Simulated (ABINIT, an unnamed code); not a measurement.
**AlP (F-43m): zero-point renormalisation of the gap**

Wanted: the electron-phonon correction to the gap of AlP (F-43m).

Calculated with ABINIT 10.8.3; DFT LDA, scalar-relativistic, plane waves, PseudoDojo norm-conserving pseudopotentials.

Report form: the programs' logs are mostly left out.

The database entry behind the starting cell differs from later determinations by our own check (0.1 to 0.3 % short, probably kX units), so it need not match the best structure at ambient conditions.

### 1. The structure

It takes space group F-43m (No. 216, cubic). The conventional cell has a = 5.451 Å, b = 5.451 Å, c = 5.451 Å, α = 90.00°, β = 90.00°, γ = 90.00°. Al has 4 P at 2.36 Å nearest. Nearest to P lie 4 Al at 2.36 Å. Farther neighbours are not listed.

### 2. A first look

A first run with smearing and empty bands tells whether the crystal has a gap, which decides between fixed occupations and smearing later on.

Input file probe.abi:

```
# ground state
tolvrs 1.0d-08
prtden 1
prtwf 1
prtpot 1

# basis, mesh and filling
ecut 18.0
ngkpt 6 6 6
nshiftk 1
shiftk 0.0 0.0 0.0
istwfk *1
occopt 7
tsmear 0.005
nband 9
nstep 100
diemac 9.0
prtebands 0
prtgsr 0

# cell and atoms
acell 7.283834195 7.283834195 7.283834195
rprim 
    -0.7071067812 0.0 0.7071067812
    0.0 0.7071067812 0.7071067812
    -0.7071067812 0.7071067812 0.0
ntypat 2
znucl 13 15
natom 2
typat 1 2
xred 
    0.0 0.0 0.0
    0.25 0.25 0.25
pp_dirpath "./pseudo"
pseudos "Al.upf, P.upf"
```

Launch:

```sh
$ OMP_NUM_THREADS=1 mpirun -n 2 abinit probe.abi > probe.log
```

Wall time 6.2 s (2 MPI ranks of Arm Neoverse N1, shared host); 12 s of CPU time.

This step gave:

```yaml
volume_per_atom: 20.25 Å³
pressure: -1.163 GPa
gap_on_the_k_mesh: 1.441 eV
```

A gap of 1.4 eV opens on this mesh, so the crystal is taken as an insulator; the printed pressure holds the stress of the finite basis too.

### 3. Relaxation

The harmonic expansion starts where the forces on the atoms vanish, and stress shifts the frequencies, so cell and atoms are relaxed with tight thresholds.

Input file relax.abi:

```
# relaxation
ionmov 2
optcell 2
ecutsm 0.5
dilatmx 1.08
ntime 40
tolmxf 1.0d-05
tolvrs 1.0d-14
prtwf 0
prtden 0
chksymtnons 0

# basis, mesh and filling
ecut 18.0
ngkpt 8 8 8
nshiftk 1
shiftk 0.0 0.0 0.0
istwfk *1
occopt 1
nband 4
nstep 100
diemac 9.0
prtebands 0
prtgsr 0

# cell and atoms
acell 7.283834195 7.283834195 7.283834195
rprim 
    -0.7071067812 0.0 0.7071067812
    0.0 0.7071067812 0.7071067812
    -0.7071067812 0.7071067812 0.0
ntypat 2
znucl 13 15
natom 2
typat 1 2
xred 
    0.0 0.0 0.0
    0.25 0.25 0.25
pp_dirpath "./pseudo"
pseudos "Al.upf, P.upf"
```

Launch:

```sh
$ OMP_NUM_THREADS=1 mpirun -n 2 abinit relax.abi > relax.log
```

Wall time 14 s (2 MPI ranks).

The steps of the relaxation:

```
step  energy less that of the first step (eV)  largest force (eV/Å)  volume (Å³)
   1                                   0.0000                0.0000        40.49
   2                                  -0.0009                0.0000        40.35
   3                                  -0.0020                0.0000        39.95
   4                                  -0.0020                0.0000        39.95
```

```
conventional cell, symmetrised  before  after  change
                         a (Å)   5.451  5.427  -0.4 %
                         b (Å)   5.451  5.427  -0.4 %
                         c (Å)   5.451  5.427  -0.4 %
              volume (Å³/atom)   20.25  19.98  -1.3 %
```

The relaxed structure:

```xyz
2
Lattice="-2.7134 0.0000 2.7134 0.0000 2.7134 2.7134 -2.7134 2.7134 0.0000" Properties=species:S:1:pos:R:3 pbc="T T T"
Al    0.0000    0.0000    0.0000
P    -1.3567    1.3567    1.3567
```

This step gave:

* volume per atom: 19.98 Å³
* pressure: -1.57e-4 GPa

The volume changes by -1.3 % in this run and stands -1.3 % from the first cell.

### 4. Self-consistent run for the response

First-order wavefunctions inherit every error of the ground state, hence the very tight tolvrs.

Input file gs.abi:

```
# ground state
tolvrs 1.0d-16
prtden 1
prtwf 1
prtpot 1

# basis, mesh and filling
ecut 18.0
ngkpt 8 8 8
nshiftk 1
shiftk 0.0 0.0 0.0
istwfk *1
occopt 1
nband 4
nstep 100
diemac 9.0
prtebands 0
prtgsr 0

# cell and atoms
acell 7.251466176 7.251466176 7.251466176
rprim 
    -0.7071067812 0.0 0.7071067812
    0.0 0.7071067812 0.7071067812
    -0.7071067812 0.7071067812 0.0
ntypat 2
znucl 13 15
natom 2
typat 1 2
xred 
    0.0 0.0 0.0
    0.25 0.25 0.25
pp_dirpath "./pseudo"
pseudos "Al.upf, P.upf"
```

Launch:

```sh
$ OMP_NUM_THREADS=1 mpirun -n 2 abinit gs.abi > gs.log
```

Wall time 6.9 s (2 MPI ranks).

This step gave:

* pressure: -0.03597 GPa

The cell stands at -0.036 GPa, close enough for phonons.

### 5. The gap at rest

Empty bands on the ground state's density check that the gap assumed so far is there in this cell.

Input file gap.abi:

```
# empty bands on the ground state's density
iscf -2
getden_filepath "gso_DEN"
tolwfr 1.0d-12
nbdbuf 2
prtwf 0

# basis, mesh and filling
ecut 18.0
ngkpt 8 8 8
nshiftk 1
shiftk 0.0 0.0 0.0
istwfk *1
occopt 1
nband 8
nstep 100
diemac 9.0
prtebands 0
prtgsr 0

# cell and atoms
acell 7.251466176 7.251466176 7.251466176
rprim 
    -0.7071067812 0.0 0.7071067812
    0.0 0.7071067812 0.7071067812
    -0.7071067812 0.7071067812 0.0
ntypat 2
znucl 13 15
natom 2
typat 1 2
xred 
    0.0 0.0 0.0
    0.25 0.25 0.25
pp_dirpath "./pseudo"
pseudos "Al.upf, P.upf"
```

Launch:

```sh
$ OMP_NUM_THREADS=1 mpirun -n 2 abinit gap.abi > gap.log
```

Wall time 6.8 s (2 MPI ranks); 13 s of CPU time.

Numbers from this step:

```
gap on the k-mesh : 1.420 eV
```

In this cell the gap on the mesh is 1.4 eV, indirect (smallest direct 3.2 eV), so fixed occupations hold.

### 6. Linear response at Γ

The derivative of the wavefunctions by k comes first, since the response to a field is built on it; then the field and the displacements that symmetry doesn't supply are solved at q = 0.

It reads the wavefunctions written in step 4.

Input file dfpt_gamma.abi:

```
ndtset 2

# common to the responses
getwfk_filepath "gso_WFK"
kptopt 2
nqpt 1
qpt 0.0 0.0 0.0
asr 0
chneut 0

# d/dk
rfelfd1 2
rfdir1 1 1 1
iscf1 -3
tolwfr1 1.0d-20

# displacements, field
rfphon2 1
rfatpol2 1 2
rfdir2 1 1 1
rfelfd2 3
getddk2 1
tolvrs2 1.0d-10
prtwf2 0
prtpot2 1

# basis, mesh and filling
ecut 18.0
ngkpt 8 8 8
nshiftk 1
shiftk 0.0 0.0 0.0
istwfk *1
occopt 1
nband 4
nstep 100
diemac 9.0
prtebands 0
prtgsr 0

# cell and atoms
acell 7.251466176 7.251466176 7.251466176
rprim 
    -0.7071067812 0.0 0.7071067812
    0.0 0.7071067812 0.7071067812
    -0.7071067812 0.7071067812 0.0
ntypat 2
znucl 13 15
natom 2
typat 1 2
xred 
    0.0 0.0 0.0
    0.25 0.25 0.25
pp_dirpath "./pseudo"
pseudos "Al.upf, P.upf"
```

Launch:

```sh
$ OMP_NUM_THREADS=1 mpirun -n 2 abinit dfpt_gamma.abi > dfpt_gamma.log
```

Elapsed: 3.1 min, on 2 MPI ranks.

This step gave:

```
miss of the charge sum rule                                       : 0.05147 e
largest acoustic frequency at the zone centre before the sum rule : -0.04 cm⁻¹
highest optical zone-centre mode (no LO-TO term)                  : 441.0 cm⁻¹
lowest optical zone-centre mode                                   : 441.0 cm⁻¹
mean high-frequency dielectric constant                           : 8.559
largest Born charge in size (third of the trace)                  : 2.246 e
```

Born charge (rows field, columns displacement), before the sum rule (e), principal values of the symmetric part by kind of site:

```
atom  atoms with these values    low  middle   high   mean
 Al1                        1   2.19    2.19   2.19   2.19
  P2                        1  -2.25   -2.25  -2.25  -2.25
```

In full for Al1:

```
2.19 0.00 0.00
0.00 2.19 0.00
0.00 0.00 2.19
```

High-frequency dielectric tensor:

```
8.56 0.00 0.00
0.00 8.56 0.00
0.00 0.00 8.56
```

The acoustic modes at Γ come out as far as 0.0 cm⁻¹ from zero, where they should vanish, a small numerical error; the Born charges miss their sum rule by 0.051 e, too much: mesh or cutoff is short for the field response.

### 7. Phonons on a q mesh

Linear response treats each wavevector of the 4×4×4 mesh in the unit cell; the first-order potentials are kept for the electron-phonon matrix elements.

Input file dfpt_q.abi:

```
ndtset 7

# wavevectors
qpt1 0.25 0.0 0.0
qpt2 0.5 0.0 0.0
qpt3 0.25 0.25 0.0
qpt4 0.5 0.25 0.0
qpt5 -0.25 0.25 0.0
qpt6 0.5 0.5 0.0
qpt7 -0.25 0.5 0.25

# displacements
getwfk_filepath "gso_WFK"
getwfq_filepath "gso_WFK"
kptopt 3
nqpt 1
rfphon 1
rfatpol 1 2
rfdir 1 1 1
tolvrs 1.0d-10
prtwf 0
prtpot 1

# basis, mesh and filling
ecut 18.0
ngkpt 8 8 8
nshiftk 1
shiftk 0.0 0.0 0.0
istwfk *1
occopt 1
nband 4
nstep 100
diemac 9.0
prtebands 0
prtgsr 0

# cell and atoms
acell 7.251466176 7.251466176 7.251466176
rprim 
    -0.7071067812 0.0 0.7071067812
    0.0 0.7071067812 0.7071067812
    -0.7071067812 0.7071067812 0.0
ntypat 2
znucl 13 15
natom 2
typat 1 2
xred 
    0.0 0.0 0.0
    0.25 0.25 0.25
pp_dirpath "./pseudo"
pseudos "Al.upf, P.upf"
```

Launch:

```sh
$ OMP_NUM_THREADS=1 mpirun -n 2 abinit dfpt_q.abi > dfpt_q.log
```

Run time: 31 min. Hardware: 2 MPI ranks; 63 min of CPU time.

Numbers from this step:

* lowest mode on the q mesh (acoustic ones at the zone centre apart): 84.17 cm⁻¹

Frequencies (cm⁻¹) before the sum rule at the irreducible wavevectors but Γ, which is solved apart; negative means imaginary. Frequencies by wavevector:

```
 q (fractions)  star  mode 1  mode 2  mode 3  mode 4  mode 5  mode 6
      0.25 0 0     8   84.17   84.17   211.6   431.7   431.7   464.8
       0.5 0 0     4   102.6   102.6   336.4   402.8   428.3   428.3
   0.25 0.25 0     6   116.8   116.8   216.7   421.7   421.7   471.4
    0.5 0.25 0    24   131.1   178.4   298.3   398.5   417.8   434.9
  -0.25 0.25 0    12   121.8     177   266.4   402.7   421.1   443.4
     0.5 0.5 0     3   138.5   138.5   353.4   412.4   414.6   414.6
-0.25 0.5 0.25     6   172.6   193.1   323.1     358   417.6   431.3
```

### 8. Dispersion

anaddb transforms the dynamical matrices to force constants, with the dipole-dipole part treated apart, and back along the path; points of the mesh come back as solved, but for the sum rule and, in polar crystals, the LO-TO term at Γ; the rest is interpolation.

Input file anaddb.abi:

```
ddb_filepath "all_DDB"
output_file "anaddb.abo"
outdata_prefix "anaddb"
ifcflag 1
ngqpt 4 4 4
nqshft 1
q1shft 0.0 0.0 0.0
asr 1
chneut 1
dipdip 1
dipquad 0
quadquad 0
enunit 0
eivec 0
nph1l 62
qph1l 
    0.0 5.0d-06 5.0d-06 1.0
    0.0 0.05 0.05 1.0
    0.0 0.1 0.1 1.0
    0.0 0.15 0.15 1.0
    0.0 0.2 0.2 1.0
    0.0 0.25 0.25 1.0
    0.0 0.3 0.3 1.0
    0.0 0.35 0.35 1.0
    0.0 0.4 0.4 1.0
    0.0 0.45 0.45 1.0
    0.0 0.5 0.5 1.0
    0.0 0.5125 0.4875 1.0
    0.0 0.525 0.475 1.0
    0.0 0.5375 0.4625 1.0
    0.0 0.55 0.45 1.0
    0.0 0.5625 0.4375 1.0
    0.0 0.575 0.425 1.0
    0.0 0.5875 0.4125 1.0
    0.0 0.6 0.4 1.0
    0.0 0.6125 0.3875 1.0
    0.0 0.625 0.375 1.0
    -0.375 0.375 0.0 1.0
    -0.3375 0.3375 0.0 1.0
    -0.3 0.3 0.0 1.0
    -0.2625 0.2625 0.0 1.0
    -0.225 0.225 0.0 1.0
    -0.1875 0.1875 0.0 1.0
    -0.15 0.15 0.0 1.0
    -0.1125 0.1125 0.0 1.0
    -0.075 0.075 0.0 1.0
    -0.0375 0.0375 0.0 1.0
    0.0 5.0d-06 0.0 1.0
    0.0 0.05 0.0 1.0
    0.0 0.1 0.0 1.0
    0.0 0.15 0.0 1.0
    0.0 0.2 0.0 1.0
    0.0 0.25 0.0 1.0
    0.0 0.3 0.0 1.0
    0.0 0.35 0.0 1.0
    0.0 0.4 0.0 1.0
    0.0 0.45 0.0 1.0
    0.0 0.5 0.0 1.0
    -0.025 0.5 0.025 1.0
    -0.05 0.5 0.05 1.0
    -0.075 0.5 0.075 1.0
    -0.1 0.5 0.1 1.0
    -0.125 0.5 0.125 1.0
    -0.15 0.5 0.15 1.0
    -0.175 0.5 0.175 1.0
    -0.2 0.5 0.2 1.0
    -0.225 0.5 0.225 1.0
    -0.25 0.5 0.25 1.0
    -0.225 0.5 0.275 1.0
    -0.2 0.5 0.3 1.0
    -0.175 0.5 0.325 1.0
    -0.15 0.5 0.35 1.0
    -0.125 0.5 0.375 1.0
    -0.1 0.5 0.4 1.0
    -0.075 0.5 0.425 1.0
    -0.05 0.5 0.45 1.0
    -0.025 0.5 0.475 1.0
    0.0 0.5 0.5 1.0
```

Input file mrgddb.in:

```
all_DDB
merged
8
dfpt_gammao_DS2_DDB
dfpt_qo_DS1_DDB
dfpt_qo_DS2_DDB
dfpt_qo_DS3_DDB
dfpt_qo_DS4_DDB
dfpt_qo_DS5_DDB
dfpt_qo_DS6_DDB
dfpt_qo_DS7_DDB
```

Launch:

```sh
$ mrgddb < mrgddb.in > mrgddb.log
$ OMP_NUM_THREADS=1 anaddb anaddb.abi > anaddb.log
```

Wall time 1 s (1 thread).

Read from the output:

| Quantity | Value |
| --- | --- |
| lowest frequency on the path | 0 cm⁻¹ |

Anaddb, dipole-dipole term. Phonon branches along the path, in cm⁻¹:

```
    point  branch 1  branch 2  branch 3  branch 4  branch 5  branch 6
        Γ         0         0         0       441       441       494
  halfway       117       117       217       422       422       471
        X       138       138       353       412       415       415
  halfway       140       158       345       396       414       424
        U       140       188       329       373       415       434
jump to K       140       188       329       373       415       434
  halfway        99       148       220       428       428       451
        Γ         0         0         0       441       441       494
  halfway        84        84       212       432       432       465
        L       103       103       336       403       428       428
  halfway       136       171       312       383       421       435
        W       173       193       323       358       418       431
  halfway       155       164       338       385       419       424
        X       138       138       353       412       415       415
```

All branches are real along the path.

### 9. Sums over the zone

Sums over the zone need many more wavevectors than were solved, so the interpolation is sampled on a dense mesh.

Input file anaddb.abi:

```
ddb_filepath "all_DDB"
output_file "anaddb.abo"
outdata_prefix "anaddb"
ifcflag 1
ngqpt 4 4 4
nqshft 1
q1shft 0.0 0.0 0.0
asr 1
chneut 1
dipdip 1
dipquad 0
quadquad 0
prtdos 2
ng2qpt 14 14 14
dosdeltae 4.5563e-06
ntemper 11
temperinc 100.0
tempermin 0.0
```

Launch:

```sh
$ OMP_NUM_THREADS=1 anaddb anaddb.abi > anaddb.log
```

Run time: 3.3 s. Hardware: 1 thread.

Numbers from this step:

```yaml
share_of_modes_beyond_3i_cm_minus1_on_the_dense_interpolated_mesh: 0
zero_point_energy_per_atom: 56.53 meV
heat_capacity_at_300_k: 20.53 J/(mol atoms K)
vibrational_entropy_at_300_k: 21.12 J/(mol atoms K)
```

The phonon density of states has structure finer than the step of the table below, so its rows give means over 20 cm⁻¹, whole bins alone (the curve runs from -30 to 501 cm⁻¹). Peaks (cm⁻¹: height): 141.0: 0.0359, 309.0: 0.0217, 417.0: 0.1, 435.0: 0.103.

Tetrahedra. Table of phonon density of states by wavenumber; means over each step:

```
wavenumber (cm⁻¹)  phonon density of states (1/cm⁻¹/cell)
                0                                  4.3e-6
               20                                  9.0e-5
               40                                  6.6e-4
               60                                 0.00273
               80                                 0.00392
              100                                  0.0107
              120                                  0.0203
              140                                  0.0287
              160                                  0.0192
              180                                  0.0167
              200                                 0.00342
              220                                 0.00241
              240                                 0.00333
              260                                 0.00464
              280                                 0.00679
              300                                  0.0129
              320                                  0.0124
              340                                 0.00208
              360                                 0.00171
              380                                  0.0128
              400                                  0.0156
              420                                  0.0676
              440                                  0.0446
              460                                 0.00670
              480                                 0.00343
```

Harmonic thermodynamic functions per atom, summed over the density of states scaled to three modes an atom; melting is ignored. Thermodynamic functions:

```
T (K)  F_vib (meV/atom)  S (J/mol-atom/K)  C_V (J/mol-atom/K)
    0             56.53                 0                   0
   50             56.39             1.108               2.935
  100             54.89             4.846               8.403
  200             45.37             13.52               16.71
  300             27.29             21.12               20.53
  400              2.09             27.29               22.27
  500            -28.91             32.37               23.17
  600            -64.74             36.65               23.69
  700            -104.7             40.32               24.01
  800            -148.2             43.54               24.22
  900            -194.8             46.41               24.37
 1000            -244.3             48.98               24.48
```

At 300 K the heat capacity has reached 82 % of the Dulong-Petit value.

### 10. Modes with the sum rule

anaddb reads the merged derivatives, imposes the acoustic sum rule and charge neutrality, and adds the LO-TO term along chosen directions.

Input file anaddb.abi:

```
ddb_filepath "gamma_DDB"
output_file "anaddb.abo"
outdata_prefix "anaddb"
asr 1
chneut 1
enunit 2
eivec 1
nph1l 1
qph1l 0.0 0.0 0.0 1.0
dieflag 1
nph2l 3
qph2l 
    1.0 0.0 0.0 0.0
    0.0 0.0 1.0 0.0
    1.0 1.0 1.0 0.0
```

Input file mrgddb.in:

```
gamma_DDB
merged
2
dfpt_gammao_DS2_DDB
gso_DDB
```

Launch:

```sh
$ mrgddb < mrgddb.in > mrgddb.log
$ OMP_NUM_THREADS=1 anaddb anaddb.abi > anaddb.log
```

Wall time 0.56 s (1 thread).

This step gave:

```
mean static dielectric constant      : 10.72
highest mode moved by the LO-TO term : 493.6 cm⁻¹
```

No LO-TO term; unit eigenvectors of the mass-weighted matrix, from anaddb's displacements. The modes at Γ (shares of kinetic energy by element, %):

```
mode  frequency (cm⁻¹)  symmetry  Al %  P %
   1               0.0  acoustic    47   53
   2               0.0  acoustic    47   53
   3               0.0  acoustic    47   53
   4             441.0        T2    53   47
   5             441.0        T2    53   47
   6             441.0        T2    53   47
```

Displacements in mode 5 (441.0 cm⁻¹), the largest set to 1:
```
Al1  0.00  1.00  0.00
P2   0.00 -0.87  0.00
```

Trace of the oscillator strength, degenerate modes summed. Lines of the infrared spectrum (strongest = 100):

```
position (cm⁻¹)  lines merged  IR intensity, relative
            441             3                     100
```

Static dielectric tensor (ions relaxed, fixed cell):

```
10.72  0.00  0.00
 0.00 10.72  0.00
 0.00  0.00 10.72
```

Before neutrality was imposed the Born charges missed it by 0.051 e, so ε₀, the LO modes and the intensities above are not converged in mesh or cutoff.

### 11. Levels on a dense mesh

The self-energy needs states at k+q for every q of the fine mesh, and a few empty bands; the higher ones come from a Sternheimer equation.

Input file nscf.abi:

```
# bands on a dense mesh
iscf -2
getden_filepath "gso_DEN"
tolwfr 1.0d-16
nbdbuf 2
prtwf 1

# basis, mesh and filling
ecut 18.0
ngkpt 12 12 12
nshiftk 1
shiftk 0.0 0.0 0.0
istwfk *1
occopt 1
nband 12
nstep 100
diemac 9.0
prtebands 0
prtgsr 0

# cell and atoms
acell 7.251466176 7.251466176 7.251466176
rprim 
    -0.7071067812 0.0 0.7071067812
    0.0 0.7071067812 0.7071067812
    -0.7071067812 0.7071067812 0.0
ntypat 2
znucl 13 15
natom 2
typat 1 2
xred 
    0.0 0.0 0.0
    0.25 0.25 0.25
pp_dirpath "./pseudo"
pseudos "Al.upf, P.upf"
```

Launch:

```sh
$ OMP_NUM_THREADS=1 mpirun -n 2 abinit nscf.abi > nscf.log
```

Run time: 24 s. Hardware: 2 MPI ranks.

### 12. Electron-phonon self-energy

Fan and Debye-Waller terms are first summed on the solved q mesh alone.

Input file zpr.abi:

```
# electron-phonon self-energy
optdriver 7
eph_task 4
getwfk_filepath "nscfo_WFK"
getddb_filepath "all_DDB"
getdvdb_filepath "all_DVDB"
getpot_filepath "gso_POT"
eph_stern 1
ddb_ngqpt 4 4 4
eph_ngqpt_fine 4 4 4
eph_intmeth 1
zcut 0.1 eV
tmesh 0.0 100.0 7
gw_qprange 0
symsigma 1
eph_np_pqbks 1 2 1 1 1
dipquad 0
quadquad 0
prtphdos 0
ph_nqpath 0

# basis, mesh and filling
ecut 18.0
ngkpt 12 12 12
nshiftk 1
shiftk 0.0 0.0 0.0
istwfk *1
occopt 1
nband 10
nstep 100
diemac 9.0
prtebands 0
prtgsr 0

# cell and atoms
acell 7.251466176 7.251466176 7.251466176
rprim 
    -0.7071067812 0.0 0.7071067812
    0.0 0.7071067812 0.7071067812
    -0.7071067812 0.7071067812 0.0
ntypat 2
znucl 13 15
natom 2
typat 1 2
xred 
    0.0 0.0 0.0
    0.25 0.25 0.25
pp_dirpath "./pseudo"
pseudos "Al.upf, P.upf"
```

Launch:

```sh
$ OMP_NUM_THREADS=1 mpirun -n 2 abinit zpr.abi > zpr.log
```

Elapsed: 8 s, on 2 MPI ranks.

This step gave:

| Property | Result |
| --- | --- |
| Kohn-Sham gap on the mesh | 1.421 eV |
| zero-point shift of the gap | -63 meV |
| shift of the gap at 300 K | -105 meV |

At zero temperature. Terms at the band edges:

```
             edge  k (fractions)  Kohn-Sham level (eV)  Fan (meV)  Debye-Waller (meV)  sum (meV)      Z
      valence top          0 0 0                 4.246       -153                 192         39  0.974
conduction bottom      0.5 0.5 0                 5.667        -93                  69        -24  1.042
```

Electron-phonon part alone, no thermal expansion. The change of the gap by temperature:

```
temperature (K)  on the mass shell (meV)  linearised quasiparticle (meV)
              0                      -63                             -63
            100                      -67                             -67
            200                      -83                             -82
            300                     -105                            -103
            400                     -129                            -125
            500                     -156                            -149
            600                     -182                            -174
```

At 0 K, on the mass shell, the valence top moves by +39 meV and the conduction bottom by -24 meV; Fan and Debye-Waller terms largely cancel.

[end of part 1 of 2]

[Host names and launcher messages were left out of these logs when they were recorded.]

[Logs are printed without paths, hosts, clocks, repeated set-up lines and the standing remarks that a program may print on its own settings, such as how far it seeks lower states.]

[Hosts, paths, dates, database ids (printed as entryN), source tags and the programs' standing remarks are cut or masked in the printed files.]
